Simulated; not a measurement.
# V_C (site 1) (−1) in a 108-atom cell of SiC (P6_3mc), part 2 of 2

Aim: the structure, spin and electronic states of V_C (site 1) in SiC (P6_3mc) with charge −1. The model is a cell of 108 host atoms with 1 C taken out.

Plane-wave PAW DFT, r2SCAN; relaxation and single points of a defect supercell at fixed charge in a uniform background.

So far: Starting point; Geometry, r2SCAN.

## Step 3: Levels and charges at this geometry

Level of this step: plane-wave PAW DFT, r2SCAN; single point of a charged defect supercell on the structure relaxed with r2SCAN; PAW set soft_1.

The relaxed structure is kept and the sampling changed to a 2×2×2 shifted mesh. This run also reports how far each state near the gap is spread, and the spin density at the nuclei.

The sampling is now a 2×2×2 shifted mesh.

qm1_M1.point/input.yaml

```yaml
crystal:
  checkpoint: "../qm1_M1.relax.run"
  host: checkpoint
total_charge: -1
basis:
  ecutwfc: 500
  xc_grid: 2
hamiltonian:
  xc: r2scan
  pseudopotentials: { kind: paw, paw: { folder: soft_1 } }
kpoints:
  mp_grid: { grid: [2, 2, 2], shift: [0.5, 0.5, 0.5] }
magnetization:
  spin_polarized: true
  initial_magnetization: 1
  spin_locking: { lock_magnetization: hard }
scf:
  occupations: { method: fermi_dirac, width: 0.01 }
  max_iter: 80
output:
  forces: true
  eigenvalues: true
  charged_corrections:
    epsilon: [7.09, 7.09, 7.35]
    static_epsilon: [10.43, 10.43, 10.95]
    defect_position: [0.555556, 0.444444, 0.541528]
  eigenstates: { localisation: true }
  populations: true
  efg: {}
checkpoint:
  read: "../qm1_M1.relax.run"
  write: "../qm1_M1.point.run"
  compress: false
  write_wavefunctions: false
  write_every: 100000
```

Command:

```console
$ dft run input.yaml --threads 4 --pin off --max-ram 15073MiB --backend cpu --events-out ev --progress --plain --runs-dir out
```

Numbers of over 12 decimals in the logs are rounded to 6 here.

Log:

```text
[...]
crystal.checkpoint: the structure is that of <dir>, a `relax` run, at its step 26: its result, under r2scan at a charge of -1 e; 107 atoms read, 0 with a starting moment; crystal.structure_sha256 for this input is
[...]
Crystal: 107 atoms, lattice volume = 1167.076 Å³
Basis set: ecut = 500 eV, 29623 PW (Γ), exchange–correlation on 144×144×240 points (8 copies of the dense FFT grid, shifted against one another)
Bands: 322, of which v1, the nominal top of the filled ones, is band 215 counted from 1 (214 counted from 0)
Symmetry: 1 space group operations
[...]
k-points: 4 of 8 (time reversal used)
[...]
Stability of the state it starts from, as read at its close in the collinear treatment: not read, because the mixer in use, unlike msr1, does not test its closes by its own steps (another_mixer); its run was given moments
Starting moments: Σ|m| = 1 μB on 107 of 107 sites; this step starts from the density that it was given
[...]
SCF iter  12: F=-47862.826089 eV  HF=-47862.826089 eV  |F-HF|=1.48e-9  |Δ(HF+E_count)|=   1.10e-8  Δρ=4.40e-7 (↑4.38e-7 ↓4.40e-7)  dr2=6.98e-9  dr2_τ=2.88e-11  dr2_m=3.59e-10  M=1.000 μB ∫|m|=1.177 μB  ethr=6.72e-12  ⟨swp⟩=4.0  Hψ=5628  notcnv=0
SCF 1 converged in 12 iterations: F = -47862.826089 eV  dr2 = 6.98e-9
[...]
this state was not tested for a lower state beside it, because the mixer in use, unlike msr1, does not test its closes by its own steps (another_mixer; see scf.mixing.algorithm and scf.lower_state_search)
SCF converged after 12 iterations
Magnetization: 1.0000 μB (215.0000 up, 214.0000 down)
Absolute magnetization: 1.1813 μB (∫|ρ↑−ρ↓|, with the PAW one-centre terms)
[...]
Per-site moments (μB) at R_I (Å): [(3.352000726816911e-5, 0.786842), (0.000227619, 0.785515), (-0.000106195, 0.782849), [... 104 left out ...]
Free energy (F): -47862.826089 eV
[...]
Internal energy: -47862.826089 eV  (E = F + TS)
E sigma→0 (E₀):  -47862.826089 eV
Fermi energy:    11.013928 (↑ 11.014122, ↓ 10.846956) eV
[...]
--- Forces (eV/Å), atoms counted from 1 ---
  atom   1  Si     0.04510903    -0.01629389     0.03930813
  atom   2  Si    -0.00878030     0.02042054     0.01355328
  [... 20 atoms left out ...]
  atom  23  C     -0.00306029     0.02089169    -0.02761283
  [... 23 atoms left out ...]
  atom  47  C      0.04578739    -0.06919858    -0.01448510
  [... 3 atoms left out ...]
  atom  51  Si    -0.09692396    -0.05144347     0.16717036
  [... 1 atom left out ...]
  atom  53  Si     0.00169939     0.15298262     0.00214547
  [... 2 atoms left out ...]
  atom  56  C      0.04507343    -0.03698619    -0.01659477
  [... 13 atoms left out ...]
  atom  70  C     -0.03674367     0.05784646    -0.04080022
  [... 17 atoms left out ...]
  atom  88  Si    -0.00971525    -0.11976165    -0.05409376
  [... 3 atoms left out ...]
  atom  92  C     -0.00723811     0.01341725    -0.11100246
  [... 1 atom left out ...]
  atom  94  C      0.03966444     0.03446148     0.00297080
  [... 5 atoms left out ...]
  atom 100  Si    -0.24157373     0.03924508    -0.17965208
  [... 7 atoms left out ...]
  max |Σ_I F_I| component: 7.73e-2 eV/Å
--- PAW observables at the nuclei: V_zz in 10²¹ V/m², potentials from the cell's mean, atoms counted from 1 ---
  [... 44 lines on atoms farther from the defect left out ...]
  atom  23  C  V_zz =    -0.285476   η = 0.7686   by run symmetry: allowed
            electrostatic potential = -417.728810 V   contact ρ = 865.773172 e/Å³   contact ρ_s (e/Å³): all electrons -0.005147, valence -0.001473
  [... 46 lines on atoms farther from the defect left out ...]
  atom  47  C  V_zz =    +0.606470   η = 0.3133   by run symmetry: allowed
[...]
atom  51  Si V_zz =    +2.276137   η = 0.1875   by run symmetry: allowed
[...]
atom  53  Si V_zz =    +2.183845   η = 0.6906   by run symmetry: allowed
[...]
atom  56  C  V_zz =    +1.155758   η = 0.2029   by run symmetry: allowed
[...]
atom  70  C  V_zz =    +0.611512   η = 0.2544   by run symmetry: allowed
[...]
atom  88  Si V_zz =    +1.345134   η = 0.4895   by run symmetry: allowed
[...]
atom  92  C  V_zz =    +1.119368   η = 0.0911   by run symmetry: allowed
[...]
atom  94  C  V_zz =    +0.285459   η = 0.4031   by run symmetry: allowed
[...]
atom 100  Si V_zz =    +1.537992   η = 0.6076   by run symmetry: allowed
[...]
F Makov-Payne    = n/a  (the rows are of the electrons' constant alone; dft place-levels tells what screens the charge)
[...]
--- Band table (eV; the first three rows and the last of 8) ---
[...]
[... further k-points left out ...]
--- Löwdin populations: 107 sites ---
  site symbol       q [e]    m [muB]
     0     Si      2.9693     0.0001
     1     Si      2.9793     0.0011
  [... 20 atoms left out ...]
    22      C      4.9428     0.0069
  [... 23 atoms left out ...]
    46      C      4.9224     0.0513
  [... 3 atoms left out ...]
    50     Si      3.3335     0.0865
  [... 1 atom left out ...]
    52     Si      3.3120     0.0809
  [... 2 atoms left out ...]
    55      C      4.9183     0.0114
  [... 13 atoms left out ...]
    69      C      4.9235     0.0525
  [... 17 atoms left out ...]
    87     Si      3.3930     0.2111
  [... 3 atoms left out ...]
    91      C      4.9057     0.0116
  [... 1 atom left out ...]
    93      C      4.9297    -0.0044
  [... 5 atoms left out ...]
    99     Si      3.4042     0.2707
  [... 7 atoms left out ...]
  spilling = 0.010170 (of n_electrons = 429.000000)
```

Elapsed: 7.5 min, on 4 threads of Arm Neoverse V2, shared host; peak memory 9.4 GiB.

Under r2SCAN at a 2×2×2 shifted mesh the largest force component on this structure is 0.24 eV/Å, so it isn't at rest in these settings.

States next to the filling edge at the first k-point, on the run's own zero (eigenstates.tsv). The participation number counts the atoms that a state is spread over, of 107; bands count from 0.

```csv
spin,band,energy (eV),occupation,participation,largest share on,share
down,208,8.130,1.00,66.8,C47,0.03
down,209,8.212,1.00,74.3,C7,0.03
down,210,8.271,1.00,75.5,C67,0.02
down,211,8.328,1.00,72.8,C104,0.03
down,212,8.445,1.00,78.6,C9,0.02
down,213,10.106,1.00,12.9,Si100,0.15
down,214,11.313,0.00,22.8,Si100,0.11
down,215,11.466,0.00,31.2,Si53,0.11
down,216,11.655,0.00,74.4,Si88,0.03
down,217,11.719,0.00,70.1,Si51,0.05
down,218,11.934,0.00,67.6,Si88,0.04
up,209,8.202,1.00,74.2,C7,0.03
up,210,8.259,1.00,75.3,C81,0.03
up,211,8.315,1.00,72.8,C104,0.03
up,212,8.434,1.00,78.4,C9,0.02
up,213,9.916,1.00,12.1,Si100,0.18
up,214,10.481,1.00,12.0,Si88,0.20
up,215,11.328,0.00,26.7,Si53,0.10
up,216,11.613,0.00,77.7,Si28,0.02
up,217,11.682,0.00,78.6,Si51,0.03
up,218,11.854,0.00,74.0,Si51,0.04
up,219,12.021,0.00,71.3,Si53,0.03
```

Under r2SCAN at the first k-point of a 2×2×2 shifted mesh, the highest filled state is spin up, spread over 12 of 107 atoms, and the lowest empty one, 0.83 eV above it, is spin down, spread over 23 of 107 atoms.

Löwdin populations of the atoms near the centre, and their excess over far atoms of the same element, which can also hold differences between inequivalent host sites (the log counts sites from 0):

```csv
atom,distance from the centre (Å),electrons,excess
Si53,1.77,3.312,0.332
Si51,1.79,3.333,0.354
Si88,1.87,3.393,0.413
Si100,1.87,3.404,0.424
C92,3.01,4.906,-0.047
C56,3.03,4.918,-0.034
C47,3.09,4.922,-0.030
C70,3.11,4.923,-0.029
```

The largest moments in the atoms' spheres: Si100 0.06, Si88 0.05, C70 0.04, C47 0.04, C11 0.02, C106 0.02 μB.

Contact couplings A = (2/3) μ0 ge μB gN μN ρs / (2S h), for each element's most abundant magnetic isotope:

```csv
atom,isotope,distance from the centre (Å),contact spin density (e/Å³),A (MHz)
Si100,29Si,1.87,2.49,-328.5
Si88,29Si,1.87,1.99,-261.7
Si53,29Si,1.77,0.605,-79.7
Si51,29Si,1.79,0.600,-79.1
C70,13C,3.11,0.391,65.1
C47,13C,3.09,0.358,59.6
Si76,29Si,4.81,0.389,-51.2
C11,13C,3.17,0.113,18.8
C106,13C,3.18,0.113,18.8
C92,13C,3.01,0.109,18.2
```

From the caveats of place-levels on the r2SCAN run of this state at a 2×2×2 shifted mesh, each cut to its opening words:

- charge −1 (1 μB): it parts from the run at its places by a charge that spreads by about 1.8 Å along one vector (1.4 Å or more is wide), by its potential at epsilon [7.09, 7.09, [...]
- charge −1 (1 μB): flagged: stability check not made

## Step 4: Outcome

| Item | Value |
| --- | --- |
| charge | −1 |
| total moment | 1.00 μB, locked in the input |
| energy gained in the first finished relaxation of this state as set up | 3.27 eV, from the randomly displaced start |
| largest displacement from the ideal sites | 0.26 Å |
| atoms nearest to the centre | Si 1.77, Si 1.79, Si 1.87, Si 1.87, C 3.01, C 3.03, C 3.09 Å |
| correction by place-levels, image charge and alignment (r2SCAN) | 0.22 eV |
| highest filled state at the first k-point | spin up, spread over 12 of 107 atoms |
| lowest empty state at the first k-point | 0.83 eV above it, spin down, spread over 23 of 107 atoms |

In words: At charge −1 the cell relaxes by 3.27 eV from its start (a figure that depends in part on that start) in its first finished relaxation; after the last one (r2SCAN) atoms stand up to 0.26 Å from the ideal sites; at the first k-point the highest filled state is spread over 12 of 107 atoms and the lowest empty one lies 0.83 eV above it. place-levels (r2SCAN) holds charge −1 at 1 μB, and puts (0/−1) at 2.25 eV and (−1/−2) at 2.65 eV (with band filling) above the valence top, with a gap of 2.37 eV. The energy fell by 3.266 eV from the randomly displaced start; against the sites as typed, Si53 ends farthest off, by 0.26 Å, once the mean shift is taken out. Against a neutral run at the same places, place-levels reads the difference in charge as wide (1.77 Å where it is widest against the cell, wide from 1.41 Å); the carrier so read can be that of either run. Limits: r2SCAN makes the gap too small and tends to spread out bound carriers; force components of up to 0.24 eV/Å remain in a run at the final settings.

[Logs are printed without paths, hosts, clocks, repeated set-up lines and the standing remarks that a program may print on its own settings, such as how far it seeks lower states.]

[Hosts, paths, dates, database ids (printed as entryN), source tags and the programs' standing remarks are cut or masked in the printed files.]

[A defect's name tells the site on which it was built; relaxed atoms can leave that site.]

[For some hosts the program warned that the k-mesh of the response run may be too coarse for force constants and the static dielectric constant; such warnings are not shown here.]
